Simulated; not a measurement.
# The valence band of GaAs as photoemission sees it

What would valence photoemission of GaAs look like, and what sets its shape?

From the literature, measured:
- Band energy, binding energy of the Ga-dominated valence-band density-of-states peak, Fermi level placed at mid-gap: 7.8 eV (angle-integrated standing-wave hard X-ray photoemission at about 2.7 keV; undoped (001) single crystal, HCl etched; approximate peak position used to align experiment and theory; 20 K; Energy zero not measured: Fermi level placed at middle of calculated gap, axis calibrated on valence band maximum; peak used to align with theory; resolution about 0.3 eV). “Element- and momentum-resolved electronic structure of the dilute magnetic semiconductor manganese doped gallium arsenide”, 2018, pmc:6098022.
- Spin–orbit splitting, cubic Dresselhaus coefficient gamma of the conduction band, H = gamma sum sigma_i k_i (k_{i+1}^2 - k_{i+2}^2); spin splitting is twice the precession term: 24 eV A3 (earlier experiment quoted by the authors; bulk GaAs; Literature value quoted in passing in the theory discussion; factor-of-two convention (gamma versus 2 gamma) differs between sources; sign not determined). Quoted in “Weak Antilocalization and Spin Precession in Quantum Wells”, 1996, arxiv:cond-mat/9602068.

Calculated with an electronic-structure code; DFT, PBEsol, plane-wave PAW, default files, scalar-relativistic, in the first sound run; inputs show where later runs differ.

This is a report of a sequence of runs, with most program output left out.

### 1. Set-up

It takes space group F-43m (No. 216, cubic). The conventional cell has a = 5.654 Å, b = 5.654 Å, c = 5.654 Å, α = 90.00°, β = 90.00°, γ = 90.00°. Nearest to As lie 4 Ga at 2.45 Å. Nearest to Ga lie 4 As at 2.45 Å. Farther neighbours are not listed.

### 2. Self-consistent run, DOS and bands

First the ground state, then the DOS by atom and shell, which the cross sections turn into spectra. The DOS is taken on a denser mesh than the density.

input.yaml

```yaml
crystal:
  lattice:
    - [0.0, 2.82685, 2.82685]
    - [2.82685, 0.0, 2.82685]
    - [2.82685, 2.82685, 0.0]
  atoms:
    - { symbol: As, position: [0.75, 0.75, 0.75] }
    - { symbol: Ga, position: [0.0, 0.0, 0.0] }
kpoints:
  mp_grid: { grid: [12, 12, 12] }
  band_path:
    path:
      - [[0.0, 0.0, 0.0], [-0.5, -0.5, 0.0], [-0.375, -0.375, 0.25]]
      - [[-0.375, 0.0, 0.375], [0.0, 0.0, 0.0], [0.0, 0.0, 0.5], [-0.5, -0.25, 0.25], [-0.5, -0.5, 0.0]]
    npoints: 15
scf:
  occupations: { method: fermi_dirac, width: 0.05 }
  n_extra_bands: 8
hamiltonian:
  xc: pbesol
  pseudopotentials: { kind: paw }
output:
  forces: true
  stress: true
  dos:
    projected: true
    de: 0.05
    e_range: [-36, 12]
    nscf_kmesh: { grid: [20, 20, 20] }
  fatbands: true
```

Launch:

```bash
> dft run input.yaml --threads 2 --pin off --max-ram 4096MiB --backend cpu --events-out ev --progress --plain --runs-dir out
```

Elapsed: 11 s, on 2 threads of AMD EPYC 7R43, shared host; peak memory 0.46 GiB; 21 s of CPU time.

Numbers from this step:

| Property | Result |
| --- | --- |
| free energy | -8556.8598 eV |
| Fermi energy | 8.315 eV |
| gap by band count | 0.4422 eV |
| symmetry operations | 24 |
| pressure | 0.2077 GPa |
| zero of energy | Fermi level |
| share of occupied states in no projected shell | 0.0013 of the occupied states in the window |
| DOS at the Fermi level | 0 states/eV/cell |
| gap on the path | 0.4430 eV |

The electronic bands at the labelled points (eV, zero at the Fermi level; v1 is the highest filled band, c1 the lowest empty one):

```
          point      v4     v3     v2     v1    c1    c2    c3    c4
              Γ  -13.04  -0.29  -0.29  -0.29  0.15  3.41  3.41  3.41
0.47 of the way  -12.22  -4.13  -1.86  -1.86  1.73  2.97  6.01  6.01
              X  -10.53  -7.13  -2.98  -2.98  1.07  1.29  9.84  9.84
0.47 of the way  -10.52  -7.08  -3.46  -2.89  1.26  2.09  8.94  9.17
              U  -10.57  -6.94  -4.18  -2.56  1.59  4.29  7.59  7.74
      jump to K  -10.57  -6.94  -4.18  -2.56  1.59  4.29  7.59  7.74
0.53 of the way  -12.14  -4.61  -2.55  -0.88  2.30  4.23  4.35  5.29
              Γ  -13.04  -0.29  -0.29  -0.29  0.15  3.41  3.41  3.41
0.47 of the way  -12.43  -4.18  -0.91  -0.91  1.15  4.23  4.23  5.32
              L  -11.27  -6.96  -1.44  -1.44  0.64  4.30  4.30  7.30
0.47 of the way  -10.97  -6.81  -3.42  -2.14  2.56  3.79  5.88  7.37
              W  -10.47  -6.93  -3.86  -3.67  4.30  4.34  5.06  5.66
0.53 of the way  -10.51  -7.05  -3.41  -3.33  2.05  2.28  8.00  8.19
              X  -10.53  -7.13  -2.98  -2.98  1.07  1.29  9.84  9.84
```

Of the projections kept (As s, As p, Ga s, Ga p, not projected), the largest for each band there; the rest of the weight can lie on other orbitals:

```
point         v4         v3         v2         v1         c1         c2                  c3                  c4
    Γ  As s 0.59  As p 0.86  As p 0.86  As p 0.86  Ga s 0.59  Ga p 0.84           Ga p 0.84           Ga p 0.84
    X  As s 0.70  Ga s 0.53  As p 0.65  As p 0.65  Ga p 0.67  As p 0.45           Ga p 0.62           Ga p 0.62
    U  As s 0.69  Ga s 0.54  As p 0.58  As p 0.66  Ga p 0.39  As p 0.33  not projected 0.45           Ga p 0.58
    K  As s 0.69  Ga s 0.54  As p 0.58  As p 0.66  Ga p 0.39  As p 0.33  not projected 0.45           Ga p 0.58
    Γ  As s 0.59  As p 0.86  As p 0.86  As p 0.86  Ga s 0.59  Ga p 0.84           Ga p 0.84           Ga p 0.84
    L  As s 0.61  As p 0.46  As p 0.73  As p 0.73  Ga s 0.37  Ga p 0.61           Ga p 0.61  not projected 0.83
```

The DOS has structure finer than the step of the table below, so its rows give means over 2.5 eV, whole bins alone (the curve runs from -36.0 to 10.0 eV). Peaks (eV: height): total -35.48: 100, -15.07: 41.6; As 4p -6.78: 1.30, -3.98: 0.788, -2.88: 0.983, 2.12: 0.538; Ga 4p -2.88: 0.525, 2.12: 0.585, 3.92: 1.13, 5.22: 0.804; As 4s -15.18: 0.567, -10.57: 1.23, 2.02: 0.207; Ga 4s -11.28: 0.178, -6.78: 1.35, 2.12: 0.431.

DOS against E, zero at the Fermi level; means over each step; values in states/eV/cell:

```
E (eV)  total    As 4p    Ga 4p    As 4s    Ga 4s    Ga 3d   As 3d
 -17.5      0        0        0        0        0        0       0
 -15.0   4.00   0.0131  0.00467   0.0241  0.00117     3.96  1.2e-4
 -12.5  0.368   0.0126   0.0689    0.202   0.0732  0.00988       0
 -10.0  0.432  0.00731   0.0992    0.277   0.0305   0.0167       0
  -7.5  0.464    0.199   0.0338   0.0206    0.206  0.00121  1.4e-4
  -5.0  0.484    0.239   0.1000   0.0413   0.0978  0.00273       0
  -2.5   1.31    0.833    0.401   0.0207   0.0406  0.00672  2.9e-4
   0.0  0.186    0.117   0.0429  0.00888   0.0128  0.00132       0
   2.5   1.07    0.284    0.363    0.112    0.208  0.00192  3.6e-4
   5.0   1.36    0.325    0.654   0.0409   0.0629  0.00174  5.5e-4
   7.5   1.07    0.166    0.309   0.0280   0.0285   6.5e-4  1.6e-4
```

Sums over each group's atoms; a table of it gives point samples, which can step over narrow peaks. The DOS of the group by E, zero at the Fermi level; values in states/eV:

```
E (eV)  As1: As 4p  Ga2: Ga 4p  As1: As 4s  Ga2: Ga 4s  Ga2: Ga 3d  As1: As 3d
 -17.5           0           0           0           0           0           0
 -15.0      0.0660      0.0227       0.113     0.00555        23.6      6.5e-4
 -12.5      0.0108      0.0488       0.170      0.0882     0.00547           0
 -10.0           0           0           0           0           0           0
  -7.5           0           0           0           0           0           0
  -5.0       0.108      0.0215      0.0383      0.0740     0.00189      5.6e-5
  -2.5       0.942       0.466      0.0216      0.0427     0.00719      3.3e-4
   0.0           0           0           0           0           0           0
   2.5       0.352       0.340       0.113       0.251     0.00221      3.4e-4
   5.0       0.378       0.703      0.0292      0.0653     0.00187      6.0e-4
   7.5       0.185       0.312      0.0272      0.0386      5.7e-4      1.6e-4
```

Simulated valence spectra by photon energy, shown to 13 eV, since a deeper line would dwarf them at some energies; the 100 % can be that line's tail at the edge; this run's widths, added to any smearing of the DOS itself: Gaussian 0.35 eV, Lorentzian 0.2 eV. The intensity by binding energy, zero at the Fermi level; values in % of the maximum within 13 eV:

```
binding energy (eV)  21.2 eV  60 eV  150 eV  1486.7 eV  5950 eV
               -1.0     1.06  0.657    1.36      0.896    0.372
               -0.5     1.65  0.798    1.61       1.26    0.531
                0.0     3.62   1.19    2.31       2.41     1.02
                0.5     18.1   3.75    6.99       10.7     4.43
                1.0     43.5   8.42    15.2       25.6     10.8
                1.5     80.6   15.2    26.9       47.5     20.2
                2.0     94.5   18.7    31.7       57.1     25.1
                2.5     99.3   20.7    33.8       61.4     27.9
                3.0     92.3   20.8    32.5       59.0     27.8
                3.5     71.7   18.7    27.4       48.3     24.1
                4.0     62.4   17.2    24.8       42.9     21.8
                4.5     18.3   10.8    12.4       17.8     11.9
                5.0     14.1   12.6    13.0       17.7     13.5
                5.5     17.6   16.9    16.7       23.3     18.3
                6.0     25.7   24.9    23.4       34.3     27.3
                6.5     49.3   46.5    41.1       64.8     51.8
                7.0     40.9   39.7    34.9       54.4     43.6
                7.5     4.47   5.90    7.50       6.68     4.88
                8.0     1.63   3.65    5.99       3.21     2.04
                8.5    0.981   3.59    6.37       2.71     1.61
                9.0    0.720   4.14    7.39       2.94     1.79
                9.5    0.638   5.48    9.28       3.96     2.71
               10.0    0.906   10.2    14.5       8.44     7.08
               10.5     5.73   62.6    64.6       62.0     61.6
               11.0     8.16   99.5    99.5       99.4     99.3
               11.5        -   72.8    75.8       71.1     69.8
               12.0        -   49.4    56.8       45.5     42.8
               12.5        -   38.7    52.2       31.4     27.3
```

Maxima picked by a test of local sharpness, so broad peaks and shoulders can be missing; peaks within 0.45 eV of a curve's cut are left out. Valence peaks, by row:

```
photon energy (eV)  binding energy (eV)  height (% of the maximum within 13 eV)  main shell  its share (%)
              21.2                 6.75                                   63.85       As 4p          94.65
              21.2                 2.65                                     100       As 4p          87.59
                60                35.45                                    1583       As 3d          99.97
                60                15.05                                    4704       Ga 3d          99.79
                60                10.95                                     100       As 4s          72.19
                60                 6.75                                   60.03       Ga 4s          72.69
                60                  2.8                                   21.35       As 4p          51.22
               150                35.45                                   11286       As 3d          99.99
               150                15.05                                   10500       Ga 3d          99.92
               150                10.95                                     100       As 4s          49.47
               150                 6.75                                   51.89       Ga 4s          52.52
               150                  2.7                                   34.19       As 4p          57.78
              1487                35.45                                    3308       As 3d          99.99
              1487                15.05                                    1850       Ga 3d          99.28
              1487                10.95                                     100       As 4s          78.36
              1487                 6.75                                   83.78       Ga 4s          50.42
              1487                  2.7                                   62.38       As 4p          73.92
              5950                35.45                                   274.2       As 3d          99.93
              5950                15.05                                   150.4       Ga 3d           91.7
              5950                 10.9                                     100       As 4s          89.67
              5950                 6.75                                   67.08       Ga 4s          68.57
              5950                  2.8                                   28.73       As 4p           64.8
```

The intensity has structure finer than the step of the table below, so its rows give means over 2 eV, whole bins alone (the curve runs from -36.0 to 1.43 eV). Peaks (eV: height): As K-beta valence -2.5: 100.0; As L3-N1 -11.1: 99.9; Ga K-beta valence -11.1: 42.4, -2.8: 100.0; Ga L3-N1 -11.5: 31.1, -6.7: 99.9.

Shapes are the site's partial DOS without matrix elements, which overweights lines from ligand s bands. The intensity by emission energy less the core level's binding energy, zero at the Fermi level; means over each step; values in % of the unpolarised maximum:

```
emission energy less the core level's binding energy (eV)  As K-beta valence  As L3-N1  Ga K-beta valence  Ga L3-N1
                                                      -34              0.247    0.0926              0.392    0.0966
                                                      -32              0.283     0.111              0.312    0.0766
                                                      -30              0.329     0.136              0.345    0.0886
                                                      -28              0.388     0.171              0.407     0.107
                                                      -26              0.465     0.221              0.497     0.133
                                                      -24              0.569     0.298              0.626     0.170
                                                      -22              0.717     0.426              0.824     0.227
                                                      -20              0.945     0.667               1.15     0.323
                                                      -18               1.38      1.27               1.82     0.513
                                                      -16               2.69      5.43               3.80      1.19
                                                      -14               3.70      11.5               8.88      4.63
                                                      -12               5.53      63.8               31.1      25.4
                                                      -10               8.21      47.6               27.4      11.6
                                                       -8               22.4      7.04               15.3      27.9
                                                       -6               45.7      10.6               28.6      68.1
                                                       -4               73.4      7.33               71.7      21.0
                                                       -2               90.7      3.82               84.9      10.1
                                                        0               36.7     0.971               27.4      1.98
```

Sums over each group's atoms; left-over states aren't shared out by site. Site centres, by row:

```
group  element  shell  occupied states  centre of occupied part (eV)  centre up to the window's top (eV)
  As1       As     4s            1.466                        -10.52                              -6.973
  As1       As     4p            3.536                        -3.557                             -0.4352
  As1       As     3d            9.997                        -35.44                              -35.43
  Ga2       Ga     4s            1.128                        -7.245                              -2.771
  Ga2       Ga     4p            1.847                        -5.032                               1.648
  Ga2       Ga     3d            9.987                        -14.99                              -14.97
```

Shapes are the site's partial DOS without matrix elements, which overweights lines from ligand s bands. Emission peaks, by row:

```
             line  energy (eV)  height (%)
As K-beta valence         -2.5         100
         As L3-N1       -15.05       9.995
         As L3-N1       -11.05         100
         As L3-N1         -6.2        11.7
Ga K-beta valence        -11.1        42.4
Ga K-beta valence        -2.75         100
         Ga L3-N1        -11.5       31.09
         Ga L3-N1        -6.65         100
```

The broadened DOS, unweighted empty DOS has structure finer than the step of the table below, so its rows give means over 0.5 eV, whole bins alone (the curve runs from -0.925 to 9.38 eV). Peaks (eV: height): 2.17: 1.60, 4.08: 1.63, 5.17: 1.58.

Table of broadened DOS, unweighted empty DOS by E, zero at the Fermi level; means over each step:

```
E (eV)  broadened DOS, unweighted empty DOS (states/eV/cell)
  -0.5                                                     0
   0.0                                                3.5e-4
   0.5                                                0.0219
   1.0                                                 0.245
   1.5                                                 0.830
   2.0                                                  1.48
   2.5                                                  1.24
   3.0                                                 0.917
   3.5                                                 0.951
   4.0                                                  1.51
   4.5                                                  1.31
   5.0                                                  1.44
   5.5                                                  1.40
   6.0                                                  1.03
   6.5                                                 0.879
   7.0                                                  1.10
   7.5                                                  1.12
   8.0                                                  1.09
   8.5                                                  1.22
   9.0                                                  1.43
```

The spectra weight each projected shell by its atomic cross section (Dirac–Hartree–Slater) and angular factor, for linear light with the analyser at 10° from the polarisation. Broadening, on top of any smearing of the DOS itself: a Gaussian of 0.35 eV and a Lorentzian of 0.2 eV plus 0 times the binding energy (full widths), Fermi edge at 77 K. Curves are cut 10 eV under the photon energy, above any shell that the free atom's threshold puts out of reach, or at the lower edge of the window: 11.2 eV at 21.2 eV, 36 eV at 60 eV, 36 eV at 150 eV, 36 eV at 1486.7 eV and 36 eV at 5950 eV. Dipole terms alone, which is rough above 3 keV; no background, satellites or final-state effects.

How the area divides among the shells (%):

```
shell  21.2 eV  60 eV  150 eV  1486.7 eV  5950 eV
As 4s      0.1    3.4     0.7        4.4     29.7
As 4p     88.2    1.1     0.6        5.3     12.8
As 3d      0.0   21.6    48.1       53.7     26.3
Ga 4s      0.2    1.9     0.4        2.2     14.0
Ga 4p     11.6    0.2     0.1        1.1      2.4
Ga 3d      0.0   71.8    50.0       33.3     14.8
```

Cross sections used, in Mb an electron:

```
shell  21.2 eV  60 eV  150 eV  1486.7 eV  5950 eV
As 4s   0.0061  0.085   0.034     9.1e-4   5.4e-5
As 4p      1.3  0.033   0.017     5.2e-4   1.3e-5
As 3d        -   0.16    0.66     0.0025   1.4e-5
Ga 4s   0.0091  0.060   0.022     5.8e-4   3.3e-5
Ga 4p     0.35  0.013  0.0076     2.1e-4   5.0e-6
Ga 3d        -   0.76    0.57     0.0015   7.6e-6
```

At this level the gap is 0.44 eV on the path.

(Part 1 of 2 ends here.)

[Logs are printed without paths, hosts, clocks, repeated set-up lines and the standing remarks that a program may print on its own settings, such as how far it seeks lower states.]

[Hosts, paths, dates, database ids (printed as entryN), source tags and the programs' standing remarks are cut or masked in the printed files.]

[Maps of the electrostatic potential energy from the program leave out the sawtooth potential of an applied field or a dipole correction, so their vacuum need not be flat; work functions include it.]

[Peak lists hold at most the 14 tallest peaks of each spectrum; further lines can be left out.]
